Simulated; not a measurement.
# Formation energy and levels of the self-interstitial O_i (4-fold void) in SnO2 (P4_2/mnm), part 2 of 2

Aim: at which Fermi levels does O_i (4-fold void) in SnO2 (P4_2/mnm) change its charge? The model is a cell of 72 host atoms with 1 O put in.

Place-levels on r2SCAN runs: charge-transition levels and formation energies with image-charge correction and potential alignment at the atomic sites; PAW set soft_1.

So far: The structure; What was run first; Levels against the band edges, r2SCAN.

### Step 3. Levels against the band edges, r2SCAN (continued)

Levels between the charges placed, in eV above the valence top:

|  | gap (eV) | (+1/0) | (0/−1) | (−1/−2) |
| --- | --- | --- | --- | --- |
| r2SCAN | 1.80 | -0.08 | 2.39 | 2.30 |

Corrections by state:

| charge | moment (μB) | image terms and alignment (eV) | band filling (eV) | ε used | over the lowest of its charge, as the program ranks them, band filling apart (eV) |
| --- | --- | --- | --- | --- | --- |
| +1 | 1.0 | 0.269 | - | principal values (10.42, 13.48, 13.48) | 0.000 |
| 0 | 0.0 | 0.000 | - | - | 0.000 |
| −1 | 1.0 | 0.033 | - | principal values (10.42, 13.48, 13.48) | 0.000 |
| −2 | 0.0 | 0.339 | - | principal values (10.42, 13.48, 13.48) | 0.000 |
| 0 | 2.0 | 0.000 | - | - | 1.507 |
| −2 | 2.0 | 0.227 | - | principal values (10.42, 13.48, 13.48) | 0.854 |

The charged structures listed were also run neutral, and place-levels reads from each pair, by the potential or the spins, how wide the charge is by which they differ; that can be the carrier of either run.

| charge | rms radius (Å) | spread where it is widest against the cell (Å) | wide from (Å) | reading |
| --- | --- | --- | --- | --- |
| +1 | 1.1 | 0.93 | 1.65 | narrow |
| −1 | 2.0 | 1.27 | 1.65 | narrow |
| −2 | 4.0 | 2.49 | 1.65 | wide |

The neutral runs of these pairs need not share the spin of the lowest neutral state, and very wide values only mean spread over the cell.

From the program's caveats on the states, each cut to its opening words:

- charge +1 (1 μB): its displacements don't fall off away from the defect: farther atoms stand 0.032 Å off the host's places
- charge +1 (1 μB), −1 (1 μB), 0 (2 μB), −2 (2 μB): flagged: stability check not made
- charge 0: its displacements don't fall off away from the defect: farther atoms stand 0.026 Å off the host's places
- charge −1 (1 μB): its displacements don't fall off away from the defect: farther atoms stand 0.034 Å off the host's places
- charge −2: it parts from the run at its places by a charge that spreads by about 2.5 Å along one vector (1.6 Å or more is wide), by its potential at epsilon [4.6, 4.6, [...]
- charge −2: its alignment with the host at atomic sites is doubtful: the mean over the far sites moves by -0.0574 eV from their farther parts to their nearer, more than [...]
- charge −2: its displacements don't fall off away from the defect: farther atoms stand 0.064 Å off the host's places
- charge 0 (2 μB): its displacements don't fall off away from the defect: farther atoms stand 0.016 Å off the host's places
- charge −2 (2 μB): it parts from the run at its places by a charge that spreads by about 2 Å along one vector (1.6 Å or more is wide), by the spins about the atoms, where the [...]
- charge −2 (2 μB): its alignment with the host at atomic sites is doubtful: the mean over the far sites moves by -0.0590 eV from their farther parts to their nearer, more than [...]
- charge −2 (2 μB): its displacements don't fall off away from the defect: farther atoms stand 0.033 Å off the host's places
- charge −2 (2 μB): its moments are held at its close (magnetization.spin_locking), by a field of 0.014 eV a Bohr magneton, and its energy and levels are of the state that this [...]

The host's formation energy from the elements is -1.867 eV per atom; it sets how far the chemical potentials can move.

Formation energies (eV), O-rich (Δμ(O) = 0.00 eV, Δμ(Sn) = -5.60 eV):

| charge | Fermi level at the valence top | at the conduction bottom |
| --- | --- | --- |
| +1 | 2.68 | 4.47 |
| 0 | 2.60 | 2.60 |
| −1 | 4.99 | 3.19 |
| −2 | 7.29 | 3.70 |

Formation energies (eV), Sn-rich (Δμ(Sn) = 0.00 eV, Δμ(O) = -2.80 eV):

| charge | Fermi level at the valence top | at the conduction bottom |
| --- | --- | --- |
| +1 | 5.48 | 7.27 |
| 0 | 5.40 | 5.40 |
| −1 | 7.79 | 5.99 |
| −2 | 10.09 | 6.50 |

### Step 4. Effect of the sampling

The relaxations' own energies give the levels at their sampling, for comparison.

File levels.relax_mesh.yaml:

```yaml
host:
  run: host.relax.run
states: [qm2.relax.run, qm2_M2.relax.run, qm1_M1.relax.run, q0.relax.run, q0_M2.relax.run, qp1_M1.relax.run]
chemical_potentials:
  O:
    energy: -565.989614
    dataset: <sha256 of the dataset>
```

On the command line:

```sh
> dft place-levels levels.relax_mesh.yaml -- --threads 4 --pin off --max-ram 15073MiB
```

Log:

```text
(+1/0) 0.089 eV beneath the valence edge, in the valence band
(0/-1) 2.391 eV above the valence edge, in the conduction band; not on the lower envelope
(-1/-2) 2.305 eV above the valence edge, in the conduction band; not on the lower envelope
[...]
formation energy of charge +1: +2.683 eV with the Fermi level at the valence edge
formation energy of charge 0: +2.594 eV with the Fermi level at the valence edge
formation energy of charge -1: +4.986 eV with the Fermi level at the valence edge
formation energy of charge -2: +7.291 eV with the Fermi level at the valence edge
  edges by r2scan, gap 1.795 eV; the host is sampled to repeats of 13.46 Å
[... the lines on each state left out ...]
```

It took 0.18 s on 4 threads of Arm Neoverse V2, shared host.

Levels between neighbouring charges, in eV above the valence top:

|  | gap (eV) | (+1/0) | (0/−1) | (−1/−2) |
| --- | --- | --- | --- | --- |
| one point at (¼, ¼, ¼) | 1.80 | -0.09 | 2.39 | 2.31 |
| a 2×2×2 shifted mesh | 1.80 | -0.08 | 2.39 | 2.30 |

Going from one point at (¼, ¼, ¼) to a 2×2×2 shifted mesh moves the levels that carry no band-filling term by up to 0.01 eV and formation energies against the elements by up to 0.00 eV.

### Step 5. Outcome

| Item | Value |
| --- | --- |
| gap of the host | 1.80 eV (r2SCAN) |
| level (plus 1/0) | 0.08 eV below the valence top |
| level (0/minus 1) | 2.39 eV above the valence top, past the conduction bottom, not a change between lowest states |
| level (minus 1/minus 2) | 2.30 eV above the valence top, past the conduction bottom, not a change between lowest states |
| lowest of the charges placed, just above the valence top (0.02 eV) | 0 |
| lowest of the charges placed, just below the conduction bottom (0.02 eV) | 0 |
| lowest formation energy at mid-gap of the charges run, O-rich | 2.60 eV |
| lowest formation energy at mid-gap of the charges run, Sn-rich | 5.40 eV |

**Reading.** Of the charges placed (−2, −1, 0 and +1), 0 is the lowest from 0.02 eV above the valence top to 0.02 eV below the conduction bottom, a gap of 1.80 eV. (+1/0) lies 0.08 eV from a band edge, less than the doubt on such levels. States placed: +1 at 1 μB; 0 at 0 μB and 2 μB; −1 at 1 μB; −2 at 0 μB and 2 μB. Other spin states or structures, where not listed, weren't placed. At charge −2, −1, 0 and +1 the atom put in ends up to 1.1 Å from its starting place, so the name tells the start alone and the levels can join different sites. Going from one point at (¼, ¼, ¼) to a 2×2×2 shifted mesh moves the levels that carry no band-filling term by up to 0.01 eV and formation energies against the elements by up to 0.00 eV. The program doubts the alignment of potentials for at least one state, a sign that the cell is small. Limits: r2SCAN makes the gap too small and tends to spread out bound carriers; where a gas molecule sets a chemical potential or the host's formation energy, its binding is uncorrected; spin–orbit coupling, which can matter with heavy atoms, is left out.

Calculation against experiment:

```
                             quantity  measured           r2SCAN
band gap (least gap of the host) (eV)       3.6  1.80 (-1.80 eV)
```

Measured values from pmc:6679235 (2019).

**Verdict.** The band gap is off by -1.80 eV. Local and semilocal functionals usually give gaps below the measured ones. Spin-orbit coupling, left out here, can change the gap with such heavy elements. Zero-point and thermal motion shift the measured gap.

[Logs are printed without paths, hosts, clocks, repeated set-up lines and the standing remarks that a program may print on its own settings, such as how far it seeks lower states.]

[Hosts, paths, dates, database ids (printed as entryN), source tags and the programs' standing remarks are cut or masked in the printed files.]

[Where a table of states has a column of steps, it counts the stored structures, which are thinned; the runs took as many ionic steps or more.]

[A defect's name tells the site on which it was built; relaxed atoms can leave that site.]

[For some hosts the program warned that the k-mesh of the response run may be too coarse for force constants and the static dielectric constant; such warnings are not shown here.]
